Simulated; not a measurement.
**SnO2 (P4_2/mnm): Zr_Sn, q = −1**

One charge state (−1) of a substitutional impurity in SnO2 (P4_2/mnm), run in a cell of 72 host atoms with 1 Sn taken out and 1 Zr put in.

Calculated with an electronic-structure code; plane-wave PAW DFT, r2SCAN; relaxation and single points of a defect supercell at fixed charge in a uniform background.

**1. The structure**

The cell holds 72 atoms: 23 Sn, 48 O and 1 Zr. Cell: a = 9.516 Å, b = 9.516 Å, c = 9.602 Å, α = 90.0°, β = 90.0°, γ = 90.0°. It derives from SnO2 (space group P4_2/mnm). Nearest the centre at fractional (0.500, 0.500, 0.667): Zr68 at 0.00 Å, O71 at 2.06 Å, O18 at 2.06 Å, O28 at 2.07 Å, O45 at 2.07 Å, O34 at 2.07 Å, O51 at 2.07 Å, Sn62 at 3.20 Å. The cell carries charge −1.

As a file:

```xyz
72
Lattice="9.5155 0.0000 0.0000 0.0000 9.5155 0.0000 0.0000 0.0000 9.6020" Properties=species:S:1:pos:R:3 pbc="T T T"
Sn    2.3789    2.3789    1.6003
Sn    0.0000    0.0000    0.0000
O     0.9233    3.8345    1.6003
O     3.8345    0.9233    1.6003
O     1.4556    1.4556    0.0000
O     3.3022    3.3022    0.0000
Sn    2.3789    2.3789    4.8010
Sn    0.0000    0.0000    3.2007
O     0.9233    3.8345    4.8010
O     3.8345    0.9233    4.8010
O     1.4556    1.4556    3.2007
O     3.3022    3.3022    3.2007
Sn    2.3789    2.3789    8.0017
Sn    0.0000    0.0000    6.4014
O     0.9233    3.8345    8.0017
O     3.8345    0.9233    8.0017
O     1.4556    1.4556    6.4014
O     3.3022    3.3022    6.4014
Sn    2.3789    7.1366    1.6003
Sn    0.0000    4.7578    0.0000
O     0.9233    8.5922    1.6003
O     3.8345    5.6810    1.6003
O     1.4556    6.2134    0.0000
O     3.3022    8.0599    0.0000
Sn    2.3789    7.1366    4.8010
Sn    0.0000    4.7578    3.2007
O     0.9233    8.5922    4.8010
O     3.8345    5.6810    4.8010
O     1.4556    6.2134    3.2007
O     3.3022    8.0599    3.2007
Sn    2.3789    7.1366    8.0017
Sn    0.0000    4.7578    6.4014
O     0.9233    8.5922    8.0017
O     3.8345    5.6810    8.0017
O     1.4556    6.2134    6.4014
O     3.3022    8.0599    6.4014
Sn    7.1366    2.3789    1.6003
Sn    4.7578    0.0000    0.0000
O     5.6810    3.8345    1.6003
O     8.5922    0.9233    1.6003
O     6.2134    1.4556    0.0000
O     8.0599    3.3022    0.0000
Sn    7.1366    2.3789    4.8010
Sn    4.7578    0.0000    3.2007
O     5.6810    3.8345    4.8010
O     8.5922    0.9233    4.8010
O     6.2134    1.4556    3.2007
O     8.0599    3.3022    3.2007
Sn    7.1366    2.3789    8.0017
Sn    4.7578    0.0000    6.4014
O     5.6810    3.8345    8.0017
O     8.5922    0.9233    8.0017
O     6.2134    1.4556    6.4014
O     8.0599    3.3022    6.4014
Sn    7.1366    7.1366    1.6003
Sn    4.7578    4.7578    0.0000
O     5.6810    8.5922    1.6003
O     8.5922    5.6810    1.6003
O     6.2134    6.2134    0.0000
O     8.0599    8.0599    0.0000
Sn    7.1366    7.1366    4.8010
Sn    4.7578    4.7578    3.2007
O     5.6810    8.5922    4.8010
O     8.5922    5.6810    4.8010
O     6.2134    6.2134    3.2007
O     8.0599    8.0599    3.2007
Sn    7.1366    7.1366    8.0017
Zr    4.7578    4.7578    6.4014
O     5.6810    8.5922    8.0017
O     8.5922    5.6810    8.0017
O     6.2134    6.2134    6.4014
O     8.0599    8.0599    6.4014
```

Screening for the image-charge correction: ε∞ = (4.60, 4.60, 4.91), ε0 = (13.48, 13.48, 10.42), from a response run on this crystal (DFPT, PBEsol) at that run's own cell.

The cell's shortest repeat is 9.5 Å.

Spin is on, and the cell's moment is fixed at 1 μB.

**2. Relaxation, r2SCAN**

Random displacements of about 0.05 Å break the site symmetry at the start, so that the relaxation can reach a distorted minimum if there is one. Forces are taken at one point at (¼, ¼, ¼). The cell holds 1 electron more than the neutral one, with a uniform background that keeps it neutral on the whole. The electron count is odd, so at least one spin is unpaired; this run locks the moment at 1 μB.

The input, qm1_M1.relax/input.yaml:

```yaml
crystal:
  lattice:
    - [4.75775154, 0.0, 0.0]
    - [0.0, 4.75775154, 0.0]
    - [0.0, 0.0, 3.20068146]
  atoms:
    - { symbol: Sn, position: [0.5, 0.5, 0.5] }
    - { symbol: Sn, position: [0.0, 0.0, 0.0] }
    - { symbol: O, position: [0.19405723, 0.80594277, 0.5] }
    - { symbol: O, position: [0.80594277, 0.19405723, 0.5] }
    - { symbol: O, position: [0.30594277, 0.30594277, 0.0] }
    - { symbol: O, position: [0.69405723, 0.69405723, 0.0] }
  supercell: [2, 2, 3]
  defects: [{ substitution: { at: 67, symbol: Zr } }]
total_charge: -1
basis:
  ecutwfc: 500
  xc_grid: 2
hamiltonian:
  xc: r2scan
  pseudopotentials: { kind: paw, paw: { folder: soft_1 } }
kpoints:
  mp_grid: { grid: [1, 1, 1], shift: [0.25, 0.25, 0.25] }
magnetization:
  spin_polarized: true
  initial_magnetization: 1
  spin_locking: { lock_magnetization: hard }
scf:
  occupations: { method: fixed }
  max_iter: 60
output:
  forces: true
  charged_corrections: { epsilon: [4.6, 4.6, 4.91], static_epsilon: [13.48, 13.48, 10.42] }
relax:
  f_tol: 0.02
  max_steps: 80
  random_displacement: { amplitude: 0.05, seed: 8767 }
checkpoint:
  write: "../qm1_M1.relax.run"
  compress: false
  write_wavefunctions: true
  write_every: 100000
```

Run with:

```console
$ dft run input.yaml --threads 4 --pin off --max-ram 15073MiB --backend cpu --events-out ev --progress --plain --runs-dir out
```

Numbers of over 12 decimals in the logs are rounded to 6 here.

Log:

```text
[... repeated set-up lines and file paths are left out, and long positions are rounded to six places ...]
Warning: This run holds its total moment fixed (magnetization.spin_locking.lock_magnetization: hard) and mixes its density by anderson or broyden (scf.mixing.algorithm, typed or taken by auto). [...]
Engine: dft, aarch64-unknown-linux-gnu
Pseudopotentials: kind: paw
Pseudopotential: Sn, paw, valence charge 14, recommended cutoff 500 eV (meta_gga), soft_1/Sn.paw
Pseudopotential: O, paw, valence charge 6, recommended cutoff 500 eV (meta_gga), soft_1/O.paw
Pseudopotential: Zr, paw, valence charge 12, recommended cutoff 500 eV (meta_gga), soft_1/Zr.paw
Functional definition: r2SCAN
  parameter k0 = 0.174
  parameter k1 = 0.065
  parameter a1 = 4.9479
  exchange = r2scan_x(k0 = k0, k1 = k1, a1 = a1)
  correlation = r2scan_c
Crystal: 72 atoms, lattice volume = 869.415 Å³
Basis set: ecut = 500 eV, 22119 PW (Γ), exchange–correlation on 144×144×144 points (8 copies of the dense FFT grid, shifted against one another)
Bands: 384, of which v1, the nominal top of the filled ones, is band 312 counted from 1 (311 counted from 0)
Symmetry: 1 space group operations
k-points: 1
Non-local potential: Sn, projectors of the file, l = 0: 2, l = 1: 2, l = 2: 2, l = 3: 1
Non-local potential: O, projectors of the file, l = 0: 2, l = 1: 2, l = 2: 1
Non-local potential: Zr, projectors of the file, l = 0: 3, l = 1: 2, l = 2: 2, l = 3: 1
PAW form: soft (Blöchl's): semilocal exchange-correlation on the pseudo side does not see the compensation charge
PAW frozen core: Sn, regenerated for the run's functional (the file was generated under x = pbe(κ = 0.804, μ = 0.219515), c = pbe(β = 0.066725))
PAW frozen core: O, regenerated for the run's functional (the file was generated under x = pbe(κ = 0.804, μ = 0.219515), c = pbe(β = 0.066725))
PAW frozen core: Zr, regenerated for the run's functional (the file was generated under x = pbe(κ = 0.804, μ = 0.219515), c = pbe(β = 0.066725))
PAW one-centre angular grid: Sn, 590 points (default); XC on 160 Gauss nodes
PAW one-centre angular grid: O, 302 points (default); XC on 160 Gauss nodes
PAW one-centre angular grid: Zr, 590 points (default); XC on 160 Gauss nodes
Initial density: superposition of atomic densities (chi_scale 0.1, normalization cell, long waves kept (reshape's long-wave potential 0.16 eV rms))
Starting moments: Σ|m| = 1 μB on 72 of 72 sites
Initial wavefunctions: pseudopotential atomic-orbital guess
Functional: x = r2scan, c = r2scan; τ floored in thin density (d = 2e-4 eV/Å³)
SCF iter   1: F=—  HF=-170381.291072 eV  |F-HF|=—  |Δ(HF+E_count)|=         —  Δρ=4.06e-2 (↑3.95e-2 ↓4.06e-2)  dr2=4.80e1  dr2_τ=1.56e0  dr2_m=5.10e-3  M=1.000 μB ∫|m|=1.014 μB  β_m=1.20  ethr=3.10e-3  ⟨swp⟩=4.0  Hψ=2459  notcnv=0  defer=140
preconditioner: auto → Resta (q_TF=auto, 2.581 Å⁻¹)  ε∞=3.3  [insulator: Δε(μ)=0.167 eV  Ē_g=20.641 eV  n_scr=250 (ndim 8)  ℏωp=31.2 eV  f_vac=0.000  ε∞_Penn≈3.3]
spin=Collinear: Resta preconditioning applied to the charge; magnetization (m = ρ↑ − ρ↓) channel mixes plain (no charge-response kernel on spin).
SCF iter   2: F=—  HF=-170377.944414 eV  |F-HF|=—  |Δ(HF+E_count)|=    3.35e0  Δρ=2.63e-2 (↑2.63e-2 ↓2.62e-2)  dr2=1.86e1  dr2_τ=1.25e-1  dr2_m=1.38e-4  M=1.000 μB ∫|m|=1.060 μB  β_m=1.20  ethr=3.10e-3  ⟨swp⟩=3.0  Hψ=1226  notcnv=0  defer=136  κ⁻¹=1.0e0(r=1)
SCF iter   3: F=—  HF=-170378.228400 eV  |F-HF|=—  |Δ(HF+E_count)|=   2.84e-1  Δρ=1.32e-2 (↑1.31e-2 ↓1.32e-2)  dr2=3.16e0  dr2_τ=4.45e-2  dr2_m=1.31e-4  M=1.000 μB ∫|m|=1.078 μB  β_m=1.20  ethr=2.99e-3  ⟨swp⟩=3.0  Hψ=883  notcnv=0  defer=138  κ⁻¹=8.7e-2(r=2)
SCF iter   4: F=—  HF=-170378.562639 eV  |F-HF|=—  |Δ(HF+E_count)|=   3.34e-1  Δρ=6.56e-3 (↑6.56e-3 ↓6.50e-3)  dr2=6.14e-1  dr2_τ=1.64e-2  dr2_m=6.03e-5  M=1.000 μB ∫|m|=1.078 μB  β_m=1.20  ethr=5.07e-4  ⟨swp⟩=4.0  Hψ=1259  notcnv=0  defer=141  κ⁻¹=1.3e-2(r=3)
SCF iter   5: F=—  HF=-170378.670804 eV  |F-HF|=—  |Δ(HF+E_count)|=   1.08e-1  Δρ=1.31e-3 (↑1.31e-3 ↓1.28e-3)  dr2=4.50e-2  dr2_τ=7.82e-4  dr2_m=4.87e-5  M=1.000 μB ∫|m|=1.079 μB  β_m=1.20  ethr=9.85e-5  ⟨swp⟩=3.0  Hψ=1125  notcnv=0  defer=141  κ⁻¹=4.6e-4(r=4)
SCF iter   6: F=—  HF=-170378.686894 eV  |F-HF|=—  |Δ(HF+E_count)|=   1.61e-2  Δρ=6.11e-4 (↑5.58e-4 ↓6.11e-4)  dr2=6.04e-3  dr2_τ=1.83e-4  dr2_m=1.11e-4  M=1.000 μB ∫|m|=1.080 μB  β_m=1.20  ethr=7.22e-6  ⟨swp⟩=3.0  Hψ=1263  notcnv=0  defer=141  κ⁻¹=1.1e-4(r=5)
SCF iter   7: F=—  HF=-170378.691029 eV  |F-HF|=—  |Δ(HF+E_count)|=   4.13e-3  Δρ=2.86e-4 (↑2.86e-4 ↓2.77e-4)  dr2=1.29e-3  dr2_τ=3.65e-5  dr2_m=5.51e-6  M=1.000 μB ∫|m|=1.079 μB  β_m=1.20  ethr=9.69e-7  ⟨swp⟩=2.5  Hψ=1393  notcnv=0  defer=141  κ⁻¹=2.9e-5(r=6)
SCF iter   8: F=—  HF=-170378.691598 eV  |F-HF|=—  |Δ(HF+E_count)|=   5.69e-4  Δρ=1.23e-4 (↑1.23e-4 ↓1.23e-4)  dr2=2.94e-4  dr2_τ=6.66e-6  dr2_m=2.02e-6  M=1.000 μB ∫|m|=1.079 μB  β_m=1.20  ethr=2.08e-7  ⟨swp⟩=2.0  Hψ=1251  notcnv=0  defer=141  κ⁻¹=7.1e-6(r=7)
SCF iter   9: F=—  HF=-170378.691648 eV  |F-HF|=—  |Δ(HF+E_count)|=   5.07e-5  Δρ=4.11e-5 (↑4.11e-5 ↓3.92e-5)  dr2=4.22e-5  dr2_τ=6.00e-7  dr2_m=4.79e-7  M=1.000 μB ∫|m|=1.079 μB  β_m=1.20  ethr=4.72e-8  ⟨swp⟩=2.0  Hψ=1257  notcnv=0  defer=141  κ⁻¹=2.4e-6(r=8)
SCF iter  10: F=-170378.691667 eV  HF=-170378.691667 eV  |F-HF|=2.48e-7  |Δ(HF+E_count)|=   1.90e-5  Δρ=1.53e-5 (↑1.53e-5 ↓1.49e-5)  dr2=3.45e-6  dr2_τ=1.18e-7  dr2_m=1.22e-8  M=1.000 μB ∫|m|=1.079 μB  ethr=1.61e-9  ⟨swp⟩=4.0  Hψ=2154  notcnv=0
SCF 1 converged in 10 iterations: F = -170378.691667 eV  dr2 = 3.45e-6
  greatest PAW one-centre occupation: 1.005 electrons in one spin orbital (limit 2), on the Zr atom at site 67 (counted from 0), in its partial waves of l = 0
relax step   1: F+E_penalty+E_count = -170378.69166720 eV  Δ(F+E_penalty+E_count) = +0.000e0 eV  max|allowed force component| = 2.057e0 eV/Å  Δτ_max = 0.0000 Å  (10 SCF iters, dr2 threshold 1.00e-5 eV, accepted)
[... the SCF cycles and remarks between the steps are left out from here to the last step ...]
relax step   2: F+E_penalty+E_count = -170380.16980160 eV  Δ(F+E_penalty+E_count) = -1.478e0 eV  max|allowed force component| = 7.276e-1 eV/Å  Δτ_max = 0.0916 Å  (7 SCF iters, dr2 threshold 1.00e-4 eV, accepted)
relax step   3: F+E_penalty+E_count = -170380.43034203 eV  Δ(F+E_penalty+E_count) = -2.605e-1 eV  max|allowed force component| = 1.113e-1 eV/Å  Δτ_max = 0.0489 Å  (7 SCF iters, dr2 threshold 3.31e-5 eV, accepted)
relax step   4: F+E_penalty+E_count = -170380.43125864 eV  Δ(F+E_penalty+E_count) = -9.166e-4 eV  max|allowed force component| = 2.990e-2 eV/Å  Δτ_max = 0.0059 Å  (6 SCF iters, dr2 threshold 7.75e-7 eV, accepted)
SCF iter   1: F=—  HF=-170380.430243 eV  |F-HF|=—  |Δ(HF+E_count)|=         —  Δρ=5.09e-5 (↑5.00e-5 ↓5.09e-5)  dr2=4.01e-5  dr2_τ=1.09e-4  dr2_m=1.80e-8  M=1.000 μB ∫|m|=1.077 μB  β_m=1.20  ethr=7.90e-8  ⟨swp⟩=4.0  Hψ=1583  notcnv=0  defer=141
SCF iter   2: F=—  HF=-170380.431381 eV  |F-HF|=—  |Δ(HF+E_count)|=   1.14e-3  Δρ=3.45e-5 (↑3.45e-5 ↓3.44e-5)  dr2=1.89e-5  dr2_τ=2.69e-7  dr2_m=5.00e-10  M=1.000 μB ∫|m|=1.077 μB  β_m=1.20  ethr=6.44e-9  ⟨swp⟩=2.0  Hψ=1417  notcnv=0  defer=136  κ⁻¹=1.0e0(r=1)
SCF iter   3: F=—  HF=-170380.431380 eV  |F-HF|=—  |Δ(HF+E_count)|=   2.86e-7  Δρ=1.95e-5 (↑1.95e-5 ↓1.95e-5)  dr2=6.63e-6  dr2_τ=1.11e-7  dr2_m=1.47e-10  M=1.000 μB ∫|m|=1.077 μB  β_m=1.20  ethr=3.03e-9  ⟨swp⟩=2.0  Hψ=653  notcnv=0  defer=136  κ⁻¹=3.0e-2(r=2)
SCF iter   4: F=—  HF=-170380.431382 eV  |F-HF|=—  |Δ(HF+E_count)|=   1.39e-6  Δρ=5.12e-6 (↑5.11e-6 ↓5.12e-6)  dr2=8.91e-7  dr2_τ=6.69e-9  dr2_m=4.88e-11  M=1.000 μB ∫|m|=1.077 μB  β_m=1.20  ethr=1.06e-9  ⟨swp⟩=2.0  Hψ=1241  notcnv=0  defer=136  κ⁻¹=6.3e-4(r=3)
SCF iter   5: F=—  HF=-170380.431382 eV  |F-HF|=—  |Δ(HF+E_count)|=   1.45e-7  Δρ=2.32e-6 (↑2.32e-6 ↓2.29e-6)  dr2=1.78e-7  dr2_τ=2.01e-9  dr2_m=1.09e-10  M=1.000 μB ∫|m|=1.077 μB  β_m=1.20  ethr=1.43e-10  ⟨swp⟩=2.0  Hψ=1068  notcnv=0  defer=136  κ⁻¹=3.6e-4(r=4)
SCF iter   6: F=-170380.431382 eV  HF=-170380.431382 eV  |F-HF|=1.09e-8  |Δ(HF+E_count)|=   1.21e-8  Δρ=7.48e-7 (↑7.44e-7 ↓7.48e-7)  dr2=1.23e-8  dr2_τ=2.69e-10  dr2_m=2.47e-11  M=1.000 μB ∫|m|=1.077 μB  ethr=1.61e-11  ⟨swp⟩=4.0  Hψ=2215  notcnv=0
SCF 5 converged in 6 iterations: F = -170380.431382 eV  dr2 = 1.23e-8
relax step   5: F+E_penalty+E_count = -170380.43138194 eV  Δ(F+E_penalty+E_count) = -1.233e-4 eV  max|allowed force component| = 6.674e-3 eV/Å  Δτ_max = 0.0011 Å  (6 SCF iters, accepted)
NSCF: frozen V_eff on 1 k-points
the band table was solved once a step of the walk had ended and its energy, with any forces and stress, was formed, with the checks that follow a solve (3374 applications of the Hamiltonian). They found nothing against the state; [...]
iter 1 solved again at ethr=1.97e-12 eV; its pass at ethr=3.10e-3 eV (dr2=1.23e-8 eV) is discarded
SCF iter   1: F=—  HF=-170380.431382 eV  |F-HF|=—  |Δ(HF+E_count)|=         —  Δρ=7.48e-7 (↑7.44e-7 ↓7.48e-7)  dr2=1.23e-8  dr2_τ=2.68e-10  dr2_m=2.53e-11  M=1.000 μB ∫|m|=1.077 μB  β_m=1.20  ethr=1.97e-12  ⟨swp⟩=3.0  Hψ=2823  notcnv=0
SCF iter   2: F=-170380.431382 eV  HF=-170380.431382 eV  |F-HF|=7.48e-9  |Δ(HF+E_count)|=   5.91e-9  Δρ=5.34e-7 (↑5.34e-7 ↓5.33e-7)  dr2=6.36e-9  dr2_τ=1.22e-10  dr2_m=7.57e-13  M=1.000 μB ∫|m|=1.077 μB  ethr=1.97e-12  ⟨swp⟩=2.0  Hψ=1391  notcnv=0
SCF 6 converged in 2 iterations: F = -170380.431382 eV  dr2 = 6.36e-9
NSCF: frozen V_eff on 1 k-points
the band table was solved once a step of the walk had ended and its energy, with any forces and stress, was formed, with the checks that follow a solve (2426 applications of the Hamiltonian). They found nothing against the state; [...]
SCF converged after 2 iterations
Stability not checked: this state was not tested for a lower state beside it, because the mixer in use, unlike msr1, does not test its closes by its own steps (another_mixer; see scf.mixing.algorithm and scf.lower_state_search)
Magnetization: 1.0000 μB (312.0000 up, 311.0000 down)
Absolute magnetization: 1.0593 μB (∫|ρ↑−ρ↓|, with the PAW one-centre terms)
Spin contamination: 0.0002 ħ² per cell (⟨S²⟩ above its minimum at these occupations)
Per-site moments (μB) at R_I (Å): [(0.00935635, 0.847781), (0.0087128, 0.847877), (0.00662245, 0.847781), [... 69 left out ...]
Free energy (F): -170380.431382 eV
Harris-Foulkes:  -170380.431382 eV  (|F-HF|=7.48e-9)
Internal energy: -170380.431382 eV  (E = F + TS)
E sigma→0 (E₀):  -170380.431382 eV
Fermi energy:    11.909547 (↑ 11.909547, ↓ 8.806162) eV
--- Per-component energies (eV) ---
  E_band       = -1955.964358
  E_kinetic    = 12428.841299
  E_local      = -38027.636825  (includes V_loc(G=0)·N_el)
  E_nonlocal   = 5905.103228
  E_hartree    = 17225.221225
  E_xc         = -6206.635513
  E_vxc        = -7054.263348  (∫ρ·V_xc dr)
  E_paw        = -112101.221911  (= ΣΔE_a)
  E_vpaw       = -10100.330191  (= ΣTr[D̂ρ^β])
  E_aug_tail   = 0.014619  (compensation charges beyond the density's cutoff)
  E_vtau       = 441.864997  (kinetic-family band-sum trace: ∫τ·v_τ [+ j·A + Jᵃ·Aᵃ] dr)
  E_ewald      = -49619.331976
  E_core_change = 15.214472  (= ΣΔE_core)
  E_smearing   = -0.000000  (= −TS)
  E_closure    = -0.000000  (closes the sum)
  E_deformation_potential = -17.742201  (in the stress; not in F)
  Σ components = -170380.431382   (vs F -170380.431382, Δ=0.00e0)
--- Forces (eV/Å), atoms counted from 1 ---
  atom   1  Sn     0.00205781    -0.00413512    -0.00253305
  atom   2  Sn    -0.00105322    -0.00026067    -0.00144404
  [... 15 atoms left out ...]
  atom  18  O      0.00104521     0.00113845    -0.00161965
  [... 9 atoms left out ...]
  atom  28  O     -0.00016754     0.00146653     0.00119481
  [... 5 atoms left out ...]
  atom  34  O      0.00168525    -0.00041826    -0.00150291
  [... 10 atoms left out ...]
  atom  45  O     -0.00022975    -0.00049915    -0.00045048
  [... 5 atoms left out ...]
  atom  51  O      0.00041428     0.00046695     0.00299588
  [... 1 atom left out ...]
  atom  53  O      0.00038607    -0.00131462     0.00309443
  [... 2 atoms left out ...]
  atom  56  Sn     0.00113448    -0.00230450     0.00084012
  [... 5 atoms left out ...]
  atom  62  Sn     0.00042646    -0.00210590    -0.00436315
  [... 5 atoms left out ...]
  atom  68  Zr    -0.00307185    -0.00033923     0.00059548
  [... 2 atoms left out ...]
  atom  71  O      0.00189835     0.00041429     0.00030048
  [... 1 atom left out ...]
  max |Σ_I F_I| component: 7.76e-4 eV/Å
--- Charged-cell corrections in eV (Makov–Payne, q = -1.000 e, ε = [13.480, 13.480, 10.420]) ---
  F (periodic)     = -170380.431382  (uncorrected; the corrections below are reported, never added to it)
  E_corr1          = +0.171879  (monopole, q²α_M/2ε̄L, of the cell on which ε is isotropic)
  F Makov-Payne    = -170380.259503  (F + E_corr1; no measured alignment; for a localised charge, not one spread in a band: unchecked)
  no potential alignment in this run, which stands beside a crystal: run the host's input off dft write-host-input, and read the two finished runs by dft place-levels (neither reads a slab, a wire or a sheet, whose cell leaves a vacuum)
--- Band table (eV) ---
  k-point 0 ↑: bands = ["-40.1418", "-17.8003", "-17.6469", "-17.6220", [... 376 left out ...] "20.6888", "20.9040", "20.9230", "20.9348"]
  k-point 0 ↓: bands = ["-40.1408", "-17.7983", "-17.6466", "-17.6205", [... 376 left out ...] "20.7347", "20.9458", "20.9615", "20.9775"]
--- Relaxed structure (5 steps of the walk, 5 accepted, 0 SCFs on fresh bases) ---
  F+E_penalty+E_count = -170380.43138194 eV   max|allowed force component| = 6.674e-3 eV/Å
  atoms:
    - { symbol: Sn, position: [0.250266, 0.250705, 0.167274] }
    - { symbol: Sn, position: [-0.000181, 0.000171, 0.000863] }
    [... 15 atoms left out ...]
    - { symbol: O, position: [0.344982, 0.345299, 0.667375] }
    [... 9 atoms left out ...]
    - { symbol: O, position: [0.401671, 0.598176, 0.498227] }
    [... 5 atoms left out ...]
    - { symbol: O, position: [0.401643, 0.598145, 0.836377] }
    [... 10 atoms left out ...]
    - { symbol: O, position: [0.597913, 0.402189, 0.498215] }
    [... 5 atoms left out ...]
    - { symbol: O, position: [0.597862, 0.402118, 0.836326] }
    [... 1 atom left out ...]
    - { symbol: O, position: [0.651981, 0.153814, 0.667104] }
    [... 2 atoms left out ...]
    - { symbol: Sn, position: [0.499807, 0.500176, 0.001651] }
    [... 5 atoms left out ...]
    - { symbol: Sn, position: [0.499756, 0.500201, 0.332932] }
    [... 5 atoms left out ...]
    - { symbol: Zr, position: [0.499819, 0.500181, 0.667288] }
    [... 2 atoms left out ...]
    - { symbol: O, position: [0.654557, 0.655097, 0.667227] }
    [... 1 atom left out ...]
```

Wall time 7.2 min (4 threads of Arm Neoverse V1, shared host); peak memory 4.9 GiB.

Relaxation path:

| step | energy less that of the first step (eV) | largest force component (eV/Å) |
| --- | --- | --- |
| 1 | 0.0000 | 2.0575 |
| 2 | -1.4781 | 0.7276 |
| 3 | -1.7387 | 0.1113 |
| 4 | -1.7396 | 0.0299 |
| 5 | -1.7397 | 0.0067 |

The atoms that moved most (Å, from the sites as typed, ahead of the random displacement, the mean shift of all atoms taken out):

| atom | dx | dy | dz | length |
| --- | --- | --- | --- | --- |
| O34 | -0.011 | 0.009 | 0.023 | 0.027 |
| O45 | 0.010 | -0.009 | -0.023 | 0.027 |
| O28 | -0.010 | 0.009 | -0.023 | 0.027 |
| O51 | 0.010 | -0.010 | 0.023 | 0.027 |
| O71 | 0.017 | 0.019 | -0.001 | 0.025 |
| O18 | -0.017 | -0.018 | 0.001 | 0.025 |
| Sn67 | 0.012 | 0.012 | 0.001 | 0.017 |
| Sn7 | -0.011 | -0.012 | -0.001 | 0.016 |

The largest force component ends at 0.0067 eV/Å, within the tolerance of 0.02 eV/Å. The energy fell by 1.74 eV, counted from the randomly displaced start.

Neighbours of Zr68 at the end:

| atom | distance (Å) |
| --- | --- |
| O71 | 2.084 |
| O18 | 2.084 |
| O51 | 2.092 |
| O45 | 2.092 |
| O28 | 2.092 |
| O34 | 2.092 |
| Sn62 | 3.211 |
| Sn56 | 3.211 |

(Part 1 of 2 ends here.)

[Logs are printed without paths, hosts, clocks, repeated set-up lines and the standing remarks that a program may print on its own settings, such as how far it seeks lower states.]

[Hosts, paths, dates, database ids (printed as entryN), source tags and the programs' standing remarks are cut or masked in the printed files.]

[A defect's name tells the site on which it was built; relaxed atoms can leave that site.]

[For some hosts the program warned that the k-mesh of the response run may be too coarse for force constants and the static dielectric constant; such warnings are not shown here.]
